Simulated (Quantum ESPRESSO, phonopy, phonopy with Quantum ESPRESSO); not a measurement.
GaP (F-43m): phonons against volume. Symmetry: F-43m, No. 216, cubic system. Conventional cell: a = 5.386 Å, b = 5.386 Å, c = 5.386 Å, α = 90.00°, β = 90.00°, γ = 90.00°. Nearest to Ga lie 4 P at 2.33 Å. Nearest to P lie 4 Ga at 2.33 Å. Farther neighbours are not listed. The calculation used DFT LDA, scalar-relativistic, plane waves, GBRV ultrasoft pseudopotentials in Quantum ESPRESSO 7.5, phonopy with Quantum ESPRESSO 4.10.0 / 7.5 and phonopy 4.10.0, with cutoff 45 Ry, 6×6×6 k-mesh, fixed occupations, 2×2×2 supercell, supercell k mesh 3×3×3, displacement 0.02 Å in one of its runs. The volume expansion coefficient at 300 K is 11.02 1e-6/K, the isothermal bulk modulus at 300 K is 86.56 GPa and the C_P at 300 K is 21.78 J/mol-atom/K. The Grüneisen parameter at 300 K is 0.521 and the mean mode Grüneisen parameter at 300 K is 0.482. Near room temperature GaP expands by 11.0 × 10⁻⁶/K in volume by LDA, with C_P = 21.8 J/(mol K) per mole of atoms and B_T = 86.6 GPa. The q-mesh is coarse, and the expansion can converge slowly with it. The printed pressures lie 0.48 GPa below −dE/dV of the same runs on average, in a series that spans 7.0 GPa: energy and stress disagree, as they do when the basis is incomplete, so the pressures are not converged.

```xyz
2
Lattice="0.0000 2.6929 2.6929 2.6929 0.0000 2.6929 2.6929 2.6929 0.0000" Properties=species:S:1:pos:R:3 pbc="T T T"
Ga    0.0000    0.0000    0.0000
P     1.3465    1.3465    1.3465
```

Wall times in the study that this comes from, which may hold more runs than are used here (LDA, GaP, cutoff 45 Ry), on shared hosts:

| program | run | atoms | k-mesh | supercell | hardware | runs | wall time |
| --- | --- | --- | --- | --- | --- | --- | --- |
| Quantum ESPRESSO's pw.x | SCF | 2 | 6×6×6 | – | 8 MPI ranks of Arm Neoverse V2 | 1 | 1.8 s |
| Quantum ESPRESSO's pw.x | cell relaxation | 2 | 6×6×6 | – | 8 MPI ranks of Arm Neoverse V2 | 1 | 6.3 s |
| Quantum ESPRESSO's pw.x | SCF | 2 | 8×8×8 | – | 8 MPI ranks of Arm Neoverse V2 | 6 | 2.8 to 3.1 s each |
| Quantum ESPRESSO's ph.x | phonons by linear response | 2 | 8×8×8 | – | 8 MPI ranks of Arm Neoverse V2 | 6 | 45 to 47 s each |
| Quantum ESPRESSO's pw.x | SCF | 16 in the unit cell | 3×3×3 | 2×2×2 | 4 MPI ranks of Arm Neoverse V2 | 7 | 2.5 to 2.7 min each |

Each time is that of one step. Some steps read the files of earlier runs, which need not all be listed here.

[Logs are printed without paths, hosts, clocks, repeated set-up lines and the standing remarks that a program may print on its own settings, such as how far it seeks lower states.]

[Hosts, paths, dates, database ids (printed as entryN), source tags and the programs' standing remarks are cut or masked in the printed files.]

[A step with changed settings may run another functional than the one named; its input shows which.]
